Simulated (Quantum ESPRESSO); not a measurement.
# B K ELNES/XANES of YB2 (P6/mmm) from DFT, part 4 of 4

What does one-electron theory with a core hole give for the B K edge of YB2 (P6/mmm)?

Quantum ESPRESSO 7.5; X-ray absorption near-edge structure, plane-wave PAW LDA, one-electron final states by a Lanczos continued fraction.

So far. Step 8 (Spectrum with XCH, B atom 2): Main maxima below 24 eV (height): 6.7 eV (2.05), 8.4 eV (1.70), 9.4 eV (1.73), 10.6 eV (1.76) and 22.8 eV (0.88).  Step 8 (Spectrum with XCH, B atom 2): The total-energy difference is 189.96 eV. One term is added: -5.56 eV, since the hole is spin-paired here and a spin-polarised one costs that much less in the free atom (computed apart). The photon energy is then 184.40 eV.

## 11. Spectrum with FCH, B atom 2

Changed against the first core-hole run: core hole to FCH.

xspectra.in reads:

```
&input_xspectra
   calculation='xanes_dipole', edge='K'
   prefix='x', outdir='tmp', xiabs=2, xe0=11.9012
   xonly_plot=.false., x_save_file='xanes.sav'
   xniter=3000, xcheck_conv=20, xerror=0.005
   xcoordcrys=.false., xepsilon(1)=1, xepsilon(2)=0, xepsilon(3)=0
/
&plot
   xnepoint=413, xemin=-10, xemax=45, terminator=.true., cut_occ_states=.true.
   xgamma=0.4
/
&pseudos
   filecore='../B.wfc'
/
&cut_occ
   cut_desmooth=0.1, cut_stepl=0.05, cut_stepu=0.05, cut_ierror=1e-5
/
6 6 4 0 0 0
```

The run is started by

```
$ OMP_NUM_THREADS=1 mpirun --oversubscribe --bind-to none -np 4 xspectra.x -nk 4 -in xspectra.in > xspectra.out
```

What it wrote:

```text
     [... banner and references ...]
Reading input_file

     calculation: xanes_dipole

     xepsilon  [cartesian coordinates]:   1.000000   0.000000   0.000000

     xonly_plot: FALSE
        => complete calculation: Lanczos + spectrum plot

     filecore (core-wavefunction file): ../B.wfc

     main plot parameters:
        cut_occ_states: TRUE
        gamma_mode:  constant
        -> using xgamma [eV]:  0.40
        xemin [eV]: -10.00
        xemax [eV]:  45.00
        xnepoint:  413
        xe0 [eV]:  11.901200 (energy zero read in input file)

[...]
Results of STEP 1 successfully written in x_save_file
     x_save_file name:
     ->  xanes.sav
     x_save_file version:  2

     ... End STEP 1 ...

     ... Begin STEP 2 ...

     The spectrum is calculated using the following parameters:
        xe0 [eV]:   11.9012
        the occupied states are elimintate from the spectrum
        xemin [eV]: -10.00
        xemax [eV]:  45.00
        xnepoint:  413
        constant broadening parameter [eV]:    0.400
        Core level energy [eV]:  -188.0
         (from electron binding energy of neutral atoms in X-ray data booklet)

     Cross-section successfully written in xanes.dat

     ... End STEP 2 ...

                                END JOB XSpectra
```

It took 11 min on 4 MPI ranks of Arm Neoverse V1, shared host; peak memory 0.23 GiB; 43 min of CPU time.

```tsv
E (eV)	first run	this run
-2.0	0.04	0.04
-1.0	0.06	0.06
0.0	0.19	0.20
1.0	0.30	0.29
2.0	0.66	0.53
3.0	0.91	0.89
4.0	1.01	0.96
5.0	1.40	1.31
6.0	1.80	1.74
7.0	1.97	2.02
8.0	1.64	1.65
9.0	1.66	1.64
10.0	1.56	1.57
11.0	1.41	1.59
12.0	1.02	1.02
13.0	0.92	0.94
14.0	0.75	0.80
15.0	0.65	0.66
16.0	0.64	0.66
17.0	0.43	0.46
18.0	0.40	0.40
19.0	0.44	0.44
20.0	0.42	0.41
21.0	0.52	0.50
22.0	0.79	0.74
23.0	0.87	0.87
24.0	0.84	0.81
25.0	0.73	0.78
26.0	0.47	0.51
27.0	0.38	0.37
28.0	0.47	0.46
29.0	0.62	0.60
30.0	0.50	0.51
31.0	0.56	0.55
32.0	0.49	0.48
```

The scaled spectrum changes by 4 % r.m.s. The highest intensity below 16 eV goes from 6.7 eV (2.05) to 6.8 eV (2.04).

The photon energy of the zero moves by -0.06 eV.

## 12. Supercell without a hole, the energy reference

The cell and mesh change for the next run, so it gets a reference energy of its own.

scf.in reads:

```
&control
   calculation='scf', prefix='x', pseudo_dir='../pp', outdir='tmp', tprnfor=.true.
/
&system
   ibrav=0, nat=6, ntyp=2, nbnd=21
   ecutwfc=57, ecutrho=350
   occupations='smearing', smearing='mv', degauss=0.015
/
&electrons
   conv_thr=6.0e-08, electron_maxstep=120
   mixing_beta=0.5
/
ATOMIC_SPECIES
Y 1.0 Y.lda-spn-kjpaw.UPF
B 1.0 B.lda-n-kjpaw.UPF
CELL_PARAMETERS angstrom
  3.30420000 0.00000000 0.00000000
  -1.65210000 2.86152114 0.00000000
  0.00000000 0.00000000 7.69300000
ATOMIC_POSITIONS crystal
Y    0.00000000 0.00000000 0.00000000
Y    0.00000000 0.00000000 0.50000000
B    0.66666667 0.33333333 0.25000000
B    0.66666667 0.33333333 0.75000000
B    0.33333333 0.66666667 0.25000000
B    0.33333333 0.66666667 0.75000000
K_POINTS automatic
9 9 4 0 0 0
```

The run is started by

```
$ OMP_NUM_THREADS=1 mpirun --oversubscribe --bind-to none -np 4 pw.x -nk 4 -in scf.in > scf.out
```

What it wrote:

```text
     [... banner and references ...]
[banner, memory and clock lines left out]
Found identity + (  0.0000  0.0000 -0.5000) symmetry
     This is a supercell, fractional translations are disabled
     using ibrav=0 with symmetry is DISCOURAGED, use correct ibrav instead

     G-vector sticks info

     bravais-lattice index     =            0
     lattice parameter (alat)  =       6.2440  a.u.
     unit-cell volume          =     490.8577 (a.u.)^3
[...]
atom    3 type  2   force =    -0.00000000   -0.00000000    0.00001698
     atom    4 type  2   force =    -0.00000000   -0.00000000   -0.00001698
     atom    5 type  2   force =     0.00000000   -0.00000000    0.00001698
     atom    6 type  2   force =     0.00000000    0.00000000   -0.00001698

     Total force =     0.000034     Total SCF correction =     0.000197
     SCF correction compared to forces is large: reduce conv_thr to get better values

     XML data file, charge density, pseudopotentials, collected wavefunctions
[key lines of the parts left out:]
!    total energy              =    -593.96714395 Ry
the Fermi energy is    11.8451 ev
convergence has been achieved in   8 iterations
```

The job ended after 13 s (4 MPI ranks; peak memory 0.13 GiB; 50 s of CPU time).

## 13. Supercell with XCH, B atom 2

A smaller cell brings the holes closer; here they are 3.3 Å apart.

Changed against the first core-hole run: supercell atoms from 18 to 6.

Edit scf.in of step 12 so:

```diff
@@ -4,3 +4,3 @@
 &system
-   ibrav=0, nat=6, ntyp=2, nbnd=21
+   ibrav=0, nat=6, ntyp=3, nbnd=22
    ecutwfc=57, ecutrho=350
@@ -14,2 +14,3 @@
 Y 1.0 Y.lda-spn-kjpaw.UPF
+B0 1.0 B.lda-n-kjpaw-1sch.UPF
 B 1.0 B.lda-n-kjpaw.UPF
@@ -22,3 +23,3 @@
 Y    0.00000000 0.00000000 0.50000000
-B    0.66666667 0.33333333 0.25000000
+B0   0.66666667 0.33333333 0.25000000
 B    0.66666667 0.33333333 0.75000000
```

What it wrote:

```text
     [... banner and references ...]
[banner, memory and clock lines left out]
using ibrav=0 with symmetry is DISCOURAGED, use correct ibrav instead

     G-vector sticks info

     bravais-lattice index     =            0
     lattice parameter (alat)  =       6.2440  a.u.
     unit-cell volume          =     490.8577 (a.u.)^3
     number of atoms/cell      =            6
     number of atomic types    =            3
[...]
atom    2 type  1   force =     0.00000000    0.00000000    0.00445419
     atom    3 type  2   force =     0.00000000    0.00000000    0.00000000
     atom    4 type  3   force =     0.00000000    0.00000000    0.00000000
     atom    5 type  3   force =     0.00000000    0.00000000    0.00000000
     atom    6 type  3   force =     0.00000000    0.00000000    0.00000000

     Total force =     0.006299     Total SCF correction =     0.000188

     XML data file, charge density, pseudopotentials, collected wavefunctions
[key lines of the parts left out:]
!    total energy              =    -596.29740874 Ry
the Fermi energy is    12.3617 ev
convergence has been achieved in  25 iterations
```

Wall time 36 s (4 MPI ranks); peak memory 0.14 GiB; 2.4 min of CPU time.

## 14. Spectrum with XCH, B atom 2

Changed against the first core-hole run: supercell atoms from 18 to 6.

Edit xspectra.in of step 11 so:

```diff
@@ -2,3 +2,3 @@
    calculation='xanes_dipole', edge='K'
-   prefix='x', outdir='tmp', xiabs=2, xe0=11.9012
+   prefix='x', outdir='tmp', xiabs=2, xe0=12.3617
    xonly_plot=.false., x_save_file='xanes.sav'
@@ -17,2 +17,2 @@
 /
-6 6 4 0 0 0
+10 10 4 0 0 0
```

The run is started by

```
$ OMP_NUM_THREADS=1 mpirun --oversubscribe --bind-to none -np 4 xspectra.x -nk 4 -in xspectra.in > xspectra.out
```

What it wrote:

```text
     [... banner and references ...]
Reading input_file

     calculation: xanes_dipole

     xepsilon  [cartesian coordinates]:   1.000000   0.000000   0.000000

     xonly_plot: FALSE
        => complete calculation: Lanczos + spectrum plot

     filecore (core-wavefunction file): ../B.wfc

     main plot parameters:
        cut_occ_states: TRUE
        gamma_mode:  constant
        -> using xgamma [eV]:  0.40
        xemin [eV]: -10.00
        xemax [eV]:  45.00
        xnepoint:  413
        xe0 [eV]:  12.361700 (energy zero read in input file)

[...]
Results of STEP 1 successfully written in x_save_file
     x_save_file name:
     ->  xanes.sav
     x_save_file version:  2

     ... End STEP 1 ...

     ... Begin STEP 2 ...

     The spectrum is calculated using the following parameters:
        xe0 [eV]:   12.3617
        the occupied states are elimintate from the spectrum
        xemin [eV]: -10.00
        xemax [eV]:  45.00
        xnepoint:  413
        constant broadening parameter [eV]:    0.400
        Core level energy [eV]:  -188.0
         (from electron binding energy of neutral atoms in X-ray data booklet)

     Cross-section successfully written in xanes.dat

     ... End STEP 2 ...

                                END JOB XSpectra
```

It took 3.2 min on 4 MPI ranks; peak memory 0.1 GiB.

These settings depart from the first run's and aren't meant as converged.

The scaled spectrum changes by 20 % r.m.s. Another feature, at 10.3 eV (2.16), becomes the highest below 16 eV; the one at 6.7 eV (2.05) is now at 6.6 eV (2.01).

```tsv
E (eV)	first run	this run
-2.0	0.04	0.05
-0.5	0.09	0.12
1.0	0.30	0.44
2.5	0.88	1.08
4.0	1.01	1.15
5.5	1.59	1.60
7.0	1.97	1.90
8.5	1.69	1.74
10.0	1.56	2.13
11.5	1.07	0.90
13.0	0.92	0.44
14.5	0.69	0.54
16.0	0.64	0.40
17.5	0.42	0.41
19.0	0.44	0.43
20.5	0.46	0.53
22.0	0.79	1.08
23.5	0.81	0.91
25.0	0.73	0.54
26.5	0.40	0.36
28.0	0.47	0.51
29.5	0.56	0.45
31.0	0.56	0.54
```

## 15. What the core hole does

Both curves are counted from their own zero, so only the shift of weight within the empty states shows.

```tsv
E (eV)	no hole	XCH
-2.0	0.03	0.04
-1.0	0.05	0.06
0.0	0.18	0.19
1.0	0.22	0.30
2.0	0.28	0.66
3.0	0.52	0.91
4.0	0.54	1.01
5.0	0.62	1.40
6.0	0.76	1.80
7.0	1.03	1.97
8.0	1.35	1.64
9.0	1.51	1.66
10.0	1.29	1.56
11.0	1.78	1.41
12.0	1.77	1.02
13.0	1.51	0.92
14.0	1.52	0.75
15.0	1.35	0.65
16.0	1.34	0.64
17.0	0.93	0.43
18.0	0.65	0.40
19.0	0.59	0.44
20.0	0.54	0.42
21.0	0.51	0.52
22.0	0.66	0.79
23.0	0.94	0.87
24.0	0.92	0.84
25.0	1.22	0.73
26.0	0.90	0.47
27.0	0.61	0.38
28.0	0.59	0.47
29.0	0.76	0.62
30.0	0.81	0.50
31.0	0.60	0.56
32.0	0.65	0.49
```

With each curve scaled to its own mean, the area from −2 to 6 eV with the hole is 5.4 against 2.8, and the centre of weight from −1 to 20 eV moves by -2.2 eV: the hole pulls the absorber's empty states down.

## 16. Outcome

```
absorber and edge                               : B K, atom 2 of the ground-state input (counted from 1)
surroundings                                    : 3 B at 1.91 Å (trigonal planar, site symmetry -6m2)
highest intensity below 16 eV                   : 6.7 eV above the zero, height 2.05
photon energy of the zero, with the added terms : 184.4 eV (raw 190.0 eV; LDA puts this hole about 2 eV below PBE, itself good to a few eV)
```

The B K edge of atom 2, with 3 B at 1.91 Å (trigonal planar, site symmetry -6m2), has its highest intensity of the first 16 eV at 6.7 eV above the zero, near 191 eV in photon energy (LDA puts this hole about 2 eV below PBE, itself good to a few eV), 2.0 times the mean level of the first 20 eV (Lorentzian half width 0.4 eV). With each curve scaled to its own mean, the area from −2 to 6 eV with the hole is 5.4 against 2.8, and the centre of weight from −1 to 20 eV moves by -2.2 eV: the hole pulls the absorber's empty states down. Changing the core hole to FCH alters the shape by 4 % r.m.s., so the result is insensitive to this choice. A cell with holes 3.3 Å apart changes the curve by 20 % r.m.s. (18 % after the best shift). At the B K edge of atom 2 polarisation matters most near 9.4 eV, where the curves differ by 1.5 on this scale. The holes are only 5.7 Å apart, so the shape is probably not converged with cell size; no larger cell was run here. The structure is a published determination, not relaxed.

[Banner, clock and machine lines of the logs are left out without a mark of their own.]

[Logs are printed without paths, hosts, clocks, repeated set-up lines and the standing remarks that a program may print on its own settings, such as how far it seeks lower states.]

[Hosts, paths, dates, database ids (printed as entryN), source tags and the programs' standing remarks are cut or masked in the printed files.]

[Lists of maxima count a maximum above −3 eV only where it reaches 4 % of the highest in the window and stands out from its surroundings by 2 % of it (1.5 % where it reaches 55 %); shoulders and weaker maxima are passed over, and of the rest the first, up to two pre-edge ones and the few strongest are named.]
